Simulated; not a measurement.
# V_Be (site 1) (0) in a 120-atom cell of Be3N2 (P6_3/mmc), part 2 of 2

How does the lattice of Be3N2 (P6_3/mmc) respond to V_Be (site 1) at charge 0, and which states lie at the filling edge? The model is a cell of 120 host atoms with 1 Be taken out.

Plane-wave PAW DFT, PBEsol and r2SCAN; relaxation and single points of a defect supercell.

So far: The structure; Geometry, PBEsol.

## Step 3: Single point on the relaxed structure

Level of this step: plane-wave PAW DFT, PBEsol; single point of a neutral defect supercell on the structure relaxed with PBEsol.

Defect states can disperse in a cell of this size, so the energy is taken again at a 2×2×2 shifted mesh, on the relaxed structure. This run also reports how far each state near the gap is spread.

The sampling is now a 2×2×2 shifted mesh.

Contents of q0.point/input.yaml:

```yaml
crystal:
  checkpoint: "../q0.relax_smeared.run"
  host: checkpoint
basis:
  ecutwfc: 420
  xc_grid: 2
hamiltonian:
  xc: pbesol
kpoints:
  mp_grid: { grid: [2, 2, 2], shift: [0.5, 0.5, 0.5] }
scf:
  occupations: { method: fermi_dirac, width: 0.01 }
  max_iter: 60
output:
  forces: true
  eigenvalues: true
  charged_corrections:
    epsilon: [4.54, 4.54, 5.47]
    static_epsilon: [11.71, 11.71, 32.82]
    defect_position: [0.5, 0.666667, 0.578247]
  eigenstates: { localisation: true }
  populations: true
  band_densities: [{ bands: [v1, v1] }, { bands: [c1, c1] }]
  write_density: true
  write_potential: true
  volumetric_format: npy
checkpoint:
  read: "../q0.relax_smeared.run"
  write: "../q0.point.run"
  compress: false
  write_wavefunctions: false
  write_every: 100000
```

Started as:

```console
$ dft run input.yaml --threads 4 --pin off --max-ram 7536MiB --backend cpu --events-out ev --progress --plain --runs-dir out
```

Numbers of over 12 decimals in the logs are rounded to 6 here.

The log of the run:

```text
[...]
crystal.checkpoint: the structure is that of <dir>, a `relax` run, at its step 11: its result, under pbesol at a charge of 0 e; 119 atoms read, 0 with a starting moment; crystal.structure_sha256 for this input is
[...]
Crystal: 119 atoms, lattice volume = 812.349 Å³
Basis set: ecut = 420 eV, 15933 PW (Γ), exchange–correlation on 144×144×144 points (8 copies of the dense FFT grid, shifted against one another)
Bands: 310, of which v1, the nominal top of the filled ones, is band 191 counted from 1 (190 counted from 0)
Symmetry: 1 space group operations
[...]
k-points: 4 of 8 (time reversal used)
[...]
SCF iter  10: F=-24711.380052 eV  HF=-24711.380052 eV  |F-HF|=2.72e-8  |Δ(HF+E_count)|=   2.78e-8  Δρ=1.12e-6  dr2=3.10e-8  ethr=2.62e-11  ⟨swp⟩=24.5  Hψ=9845  notcnv=0
SCF 1 converged in 10 iterations: F = -24711.380052 eV  dr2 = 3.10e-8
[...]
SCF converged after 10 iterations
Free energy (F): -24711.380052 eV
[...]
Internal energy: -24711.364200 eV  (E = F + TS)
E sigma→0 (E₀):  -24711.372126 eV
Entropy (-TS):   -0.015852 eV (-0.133 meV/atom)
Fermi energy:    7.717829 eV
[...]
--- Forces (eV/Å), atoms counted from 1 ---
  atom   1  Be    -0.00277719     0.03264286    -0.02085165
  atom   2  Be     0.00356378     0.03423712    -0.02099733
  [... 39 atoms left out ...]
  atom  42  Be     0.00086836     0.06647377     0.04582861
  [... 5 atoms left out ...]
  atom  48  Be    -0.01745400     0.32728727     0.05271222
  [... 5 atoms left out ...]
  atom  54  N      0.01990111    -0.04931701    -0.02940985
  [... 44 atoms left out ...]
  atom  99  Be     0.00725635     0.03710171    -0.00001162
  atom 100  Be    -0.00437846     0.03860429    -0.00064372
  [... 4 atoms left out ...]
  atom 105  Be     0.01834504     0.33249672     0.05689466
  atom 106  Be     0.00196554     0.22961588    -0.03005956
  [... 4 atoms left out ...]
  atom 111  N     -0.02208023    -0.04689845    -0.02567068
  atom 112  N     -0.00069010    -0.01141414    -0.01056941
  [... 4 atoms left out ...]
  atom 117  N      0.00133069    -0.40383023    -0.00196229
  [... 2 atoms left out ...]
  max |Σ_I F_I| component: 3.84e-5 eV/Å
--- Band table (eV) ---
[...]
[... further k-points left out ...]
--- Löwdin populations: 119 sites ---
  site symbol       q [e]
     0     Be      0.5207
     1     Be      0.5207
  [... 39 atoms left out ...]
    41     Be      0.5218
  [... 5 atoms left out ...]
    47     Be      0.5105
  [... 5 atoms left out ...]
    53      N      6.7809
  [... 44 atoms left out ...]
    98     Be      0.5217
    99     Be      0.5217
  [... 4 atoms left out ...]
   104     Be      0.5106
   105     Be      0.5078
  [... 4 atoms left out ...]
   110      N      6.7808
   111      N      6.7840
  [... 4 atoms left out ...]
   116      N      6.7073
  [... 2 atoms left out ...]
  spilling = 0.048467 (of n_electrons = 382.000000)
--- Band densities, each state counted as filled ---
  window                                       electrons  max residual (eV)  cut levels
  bands: [v1, v1]                               2.000000             3.7e-9           0
  bands: [c1, c1]                               2.000000             3.8e-9           0
```

Run time: 2.3 min. Hardware: 4 threads of Arm Neoverse V1, shared host; peak memory 4.6 GiB; 8.9 min of CPU time.

Reading the cycles: dr2 is the Hartree energy of the density residual (eV), the measure of convergence; HF is the Harris–Foulkes estimate of the energy, which meets the free energy F at convergence.

Under PBEsol at a 2×2×2 shifted mesh the largest force component on this structure is 0.40 eV/Å, so it isn't at rest in these settings.

States next to the filling edge at the first k-point, on the run's own zero (eigenstates.tsv). The participation number counts the atoms that a state is spread over, of 119; bands count from 0.

| spin | band | energy (eV) | occupation | participation | largest share on | share |
| --- | --- | --- | --- | --- | --- | --- |
| both | 185 | 7.092 | 2.00 | 62.2 | N50 | 0.03 |
| both | 186 | 7.166 | 2.00 | 51.9 | N117 | 0.07 |
| both | 187 | 7.261 | 2.00 | 59.6 | N114 | 0.03 |
| both | 188 | 7.363 | 2.00 | 33.6 | N117 | 0.12 |
| both | 189 | 7.381 | 2.00 | 40.0 | N117 | 0.09 |
| both | 190 | 7.410 | 2.00 | 28.3 | N117 | 0.15 |
| both | 191 | 7.735 | 0.30 | 27.0 | N117 | 0.14 |
| both | 192 | 12.181 | 0.00 | 100.9 | Be100 | 0.02 |
| both | 193 | 12.265 | 0.00 | 84.7 | Be46 | 0.03 |
| both | 194 | 12.280 | 0.00 | 75.4 | Be13 | 0.03 |
| both | 195 | 12.810 | 0.00 | 88.3 | Be17 | 0.03 |

Valence electrons by atom (Löwdin), nearest atoms first, with the excess over far atoms of the same element, which can also hold differences between inequivalent host sites (the log counts sites from 0):

| atom | distance from the centre (Å) | electrons | excess |
| --- | --- | --- | --- |
| N117 | 1.77 | 6.707 | -0.106 |
| N54 | 1.86 | 6.781 | -0.033 |
| N111 | 1.87 | 6.781 | -0.033 |
| N112 | 1.88 | 6.784 | -0.030 |
| Be48 | 1.99 | 0.510 | -0.009 |
| Be105 | 2.00 | 0.511 | -0.009 |
| Be106 | 2.01 | 0.508 | -0.012 |
| Be99 | 2.03 | 0.522 | 0.002 |

Electrostatic potential energy in the ac plane at fractional y = 0.667, through the centre, with atoms of Be and N within 0.45 Å of it. With pseudopotentials it is smooth inside the atoms' cores, unlike the true potential.

Ten even steps from '_' (-47 eV) to '@' (12 eV), each cell a mean:
```
==**%%@@@@@@@@%%==..--####==--++%%@@@@@@@@##::__::####++
__--##@@@@@@@@@@@@%%%%%%**::__--##@@@@@@@@@@%%**##%%**::
--++%%@@@@@@@@@@@@@@@@@@##==--**%%@@@@@@@@@@@@@@@@@@##==
##%%@@@@@@@@@@@@@@@@@@@@@@%%##%%@@@@@@@@@@@@%%%%%%@@%%%%
--**@@@@@@@@@@@@@@%%@@@@%%--::++@@@@@@@@@@%%++--++%%%%++
__::%%@@@@@@@@@@##++++##**____::%%@@@@@@@@##--__--##++__
__==%%@@@@@@@@%%++..::**##==::++@@@@@@@@@@%%++--++%%**::
**%%@@@@@@@@@@%%++::--**@@@@%%@@@@@@@@@@@@@@%%%%%%@@%%##
++##%%@@@@@@@@@@%%####%%@@@@@@@@@@@@@@@@@@@@@@@@@@@@%%**
..==%%@@@@@@@@@@%%%%@@@@@@@@@@@@@@@@@@@@@@@@@@@@@@%%**::
::++%%@@@@@@@@%%==::++@@@@@@@@@@@@@@@@@@@@@@##++**%%**--
**##%%%%%%%%%%**____::%%@@@@@@@@@@%%##%%%%%%::__..**%%##
@@@@%%**====####--..==%%@@@@@@@@##==::==####--__..**@@@@
@@@@%%==....++%%%%%%%%@@@@@@@@@@##--__--##%%##**##@@@@@@
@@@@%%**--==**@@@@@@@@@@@@@@@@@@%%++==**%%@@@@@@@@@@@@@@
@@@@@@%%####%%@@@@%%@@@@@@@@@@@@@@%%##%%@@@@##**##%%@@@@
@@@@@@##--==##%%**++**%%@@@@@@@@@@**----####==::==##@@@@
@@@@%%==____==##==..--##@@@@@@@@%%--____==##--..--##@@@@
@@@@@@++....**##==::==##@@@@@@@@@@**..::**%%**++**%%@@@@
@@@@@@%%####%%%%##**##%%@@@@@@@@@@%%####%%@@@@%%@@@@@@@@
@@@@@@##++++##@@@@@@@@@@@@@@@@@@@@##++++##@@@@@@@@@@@@@@
@@@@%%++..::++%%@@%%@@@@@@@@@@@@%%++....++%%@@@@@@@@@@@@
@@@@%%++::::**%%++::==%%@@@@@@@@%%**::--**%%**==**%%@@@@
%%%%%%%%####%%##..____**%%%%%%%%%%%%####%%##::__..##@@%%
```
Columns run along a (9.8 Å; values clipped at the 3rd and 97th percentile), rows up along c (9.7 Å). Atoms in or near the plane, at fractional coordinates: Be at (0.17, 0.08), Be at (0.00, 0.58), Be at (0.00, 0.92), Be at (0.17, 0.42), Be at (0.33, 0.25), Be at (0.34, 0.71), N at (0.33, 0.01), N at (0.32, 0.51), N at (0.17, 0.25), N at (0.00, 0.75), Be at (0.67, 0.08), Be at (0.50, 0.93), Be at (0.65, 0.43), Be at (0.83, 0.27) and more.

Valence density in the ac plane at fractional y = 0.667, through the centre, with atoms of Be and N within 0.45 Å of it. It is the smooth field of the valence electrons, not physical close to the nuclei.

Ten even steps from '0' (0.1 e/Å³) to '9' (3.6 e/Å³), each cell a mean:
```
0000000257621000000002697310
0000000012110000000001232100
0000000000000000000000000000
1100000000001221000000000011
6310000000002674100000000125
9620000000014897200000000148
8510000000012674100000000137
3200000000001121000000000012
1000000000000000000000000001
0000000012100000000000011000
0000000256410000000001343200
0000001389720000000002698310
0000001367520000000002697310
0000000122100000000001243100
0000000000000000000000010000
0001111000000000012210000000
0013653100000000136631000000
0015995200000000159952000000
0014874100000000147731000000
0001331000000000012210000000
0000110000000000000000000000
0000000011100000000000010000
0000000247520000000001343100
0000001379831000000013797310
```
Columns run along a (9.8 Å), rows up along c (9.7 Å). Atoms in or near the plane, at fractional coordinates: Be at (0.17, 0.08), Be at (0.00, 0.58), Be at (0.00, 0.92), Be at (0.17, 0.42), Be at (0.33, 0.25), Be at (0.34, 0.71), N at (0.33, 0.01), N at (0.32, 0.51), N at (0.17, 0.25), N at (0.00, 0.75), Be at (0.67, 0.08), Be at (0.50, 0.93), Be at (0.65, 0.43), Be at (0.83, 0.27) and more.

## Step 4: Single point, r2SCAN

r2SCAN on the same structure is run to see how far the result rests on the functional, though not on the errors that semilocal functionals share; the sampling changes too, to one point at (¼, ¼, ¼), so differences hold both changes.

The sampling is now one point at (¼, ¼, ¼).

Contents of q0.r2scan/input.yaml:

```yaml
crystal:
  checkpoint: "../q0.relax_smeared.run"
  host: checkpoint
basis:
  ecutwfc: 500
  xc_grid: 2
hamiltonian:
  xc: r2scan
kpoints:
  mp_grid: { grid: [1, 1, 1], shift: [0.25, 0.25, 0.25] }
scf:
  occupations: { method: fermi_dirac, width: 0.01 }
  max_iter: 60
output:
  forces: true
  eigenvalues: true
  charged_corrections:
    epsilon: [4.54, 4.54, 5.47]
    static_epsilon: [11.71, 11.71, 32.82]
    defect_position: [0.5, 0.666667, 0.578247]
checkpoint:
  write: "../q0.r2scan.run"
  compress: false
  write_wavefunctions: false
  write_every: 100000
```

The log of the run:

```text
[...]
Crystal: 119 atoms, lattice volume = 812.349 Å³
Basis set: ecut = 500 eV, 20549 PW (Γ), exchange–correlation on 144×144×144 points (8 copies of the dense FFT grid, shifted against one another)
Bands: 310, of which v1, the nominal top of the filled ones, is band 191 counted from 1 (190 counted from 0)
Symmetry: 1 space group operations
[...]
k-points: 1
[...]
SCF iter   1: F=—  HF=-25228.076608 eV  |F-HF|=—  |Δ(HF+E_count)|=         —  Δρ=1.76e-2  dr2=3.94e0  dr2_τ=9.94e0  ethr=1.77e-3  ⟨swp⟩=7.0  Hψ=1762  notcnv=0  defer=90
[...]
SCF iter   3: F=—  HF=-25235.142001 eV  |F-HF|=—  |Δ(HF+E_count)|=   4.14e-1  Δρ=6.57e-3  dr2=3.35e-1  dr2_τ=1.30e-2  ethr=1.02e-3  ⟨swp⟩=2.0  Hψ=351  notcnv=0  defer=22
[...]
Entropy (-TS):   -0.000000 eV (-0.000 meV/atom)
Fermi energy:    7.420056 eV
[...]
--- Forces (eV/Å), atoms counted from 1 ---
  atom   1  Be    -0.01097116    -0.00544940    -0.00279019
  atom   2  Be     0.01024583    -0.00399845    -0.00266663
  [... 39 atoms left out ...]
  atom  42  Be    -0.00055694    -0.03287663     0.01677847
  [... 5 atoms left out ...]
  atom  48  Be    -0.02679284    -0.04234580     0.02492942
  [... 5 atoms left out ...]
  atom  54  N     -0.02430228    -0.01376619    -0.02053361
  [... 44 atoms left out ...]
  atom  99  Be    -0.01662329     0.01277702     0.01623657
  atom 100  Be     0.01804717     0.01461718     0.01630909
  [... 4 atoms left out ...]
  atom 105  Be     0.01530955    -0.03728906     0.03119258
  atom 106  Be    -0.00680884    -0.00709174     0.04731814
  [... 4 atoms left out ...]
  atom 111  N      0.02336711    -0.01098316    -0.01592205
  atom 112  N      0.00079009     0.04162069    -0.04987905
  [... 4 atoms left out ...]
  atom 117  N      0.01084272     0.02093775     0.04837678
  [... 2 atoms left out ...]
  max |Σ_I F_I| component: 2.66e-3 eV/Å
--- Band table (eV) ---
[...]
[key lines of the parts left out:]
SCF converged after 10 iterations
Free energy (F): -25235.115946 eV
```

Run time: 35 s. Hardware: 4 threads; peak memory 2.1 GiB; 2.3 min of CPU time.

Under r2SCAN at one point at (¼, ¼, ¼) the largest force component on this structure is 0.06 eV/Å. Filled and empty levels lie 0.32 eV apart, against 0.29 eV under PBEsol at the same k-points.

From the caveats of place-levels on the PBEsol run of this state at a 2×2×2 shifted mesh, each cut to its opening words:

- charge 0: its sublattices stand up to 0.0265 Å off the host's, which by the two runs' forces adds about +0.02 eV to its energy against the host's, and moves the band [...]
- charge 0: its displacements don't fall off away from the defect: farther atoms stand 0.035 Å off the host's places

## Step 5: What came out

```yaml
charge: 0
total_moment: none, the run has no spin polarisation
energy_gained_in_the_first_finished_relaxation_of_this_state_as_set_up: 4.42 eV, from the randomly displaced start
largest_displacement_from_the_ideal_sites_pbesol: 0.43 Å
atoms_nearest_to_the_centre_pbesol: N 1.77, N 1.86, N 1.87, N 1.88, Be 1.99, Be 2.00, Be 2.01, Be 2.03, Be 2.04 Å
states_at_the_filling_edge: filled in part
```

**Reading.** At charge 0 the cell relaxes by 4.42 eV from its start (a figure that depends in part on that start) in its first finished relaxation; after the last one (PBEsol) atoms stand up to 0.43 Å from the ideal sites. place-levels (PBEsol) holds charge 0 at 0 μB (lowest) and 2 μB (0.03 eV over the lowest), and puts (+1/0) at -0.01 eV (with band filling) (no change of the lowest state) and (0/−1) at -0.01 eV (no change of the lowest state) above the valence top, with a gap of 3.25 eV. The energy fell by 4.422 eV from the randomly displaced start; against the sites as typed, Be105 ends farthest off, by 0.43 Å, once the mean shift is taken out. Under PBEsol at a 2×2×2 shifted mesh the largest force component on this structure is 0.40 eV/Å, so it isn't at rest in these settings. Under PBEsol at a 2×2×2 shifted mesh, some levels at the filling edge are filled in part, under a smearing of 0.01 eV. Fixed occupations did not converge here, and a width of 0.01 eV did. Keep in mind: PBEsol makes the gap too small and tends to spread out bound carriers; force components of up to 0.40 eV/Å remain in a run at the final settings.

[Logs are printed without paths, hosts, clocks, repeated set-up lines and the standing remarks that a program may print on its own settings, such as how far it seeks lower states.]

[Hosts, paths, dates, database ids (printed as entryN), source tags and the programs' standing remarks are cut or masked in the printed files.]

[A defect's name tells the site on which it was built; relaxed atoms can leave that site.]

[For some hosts the program warned that the k-mesh of the response run may be too coarse for force constants and the static dielectric constant; such warnings are not shown here.]
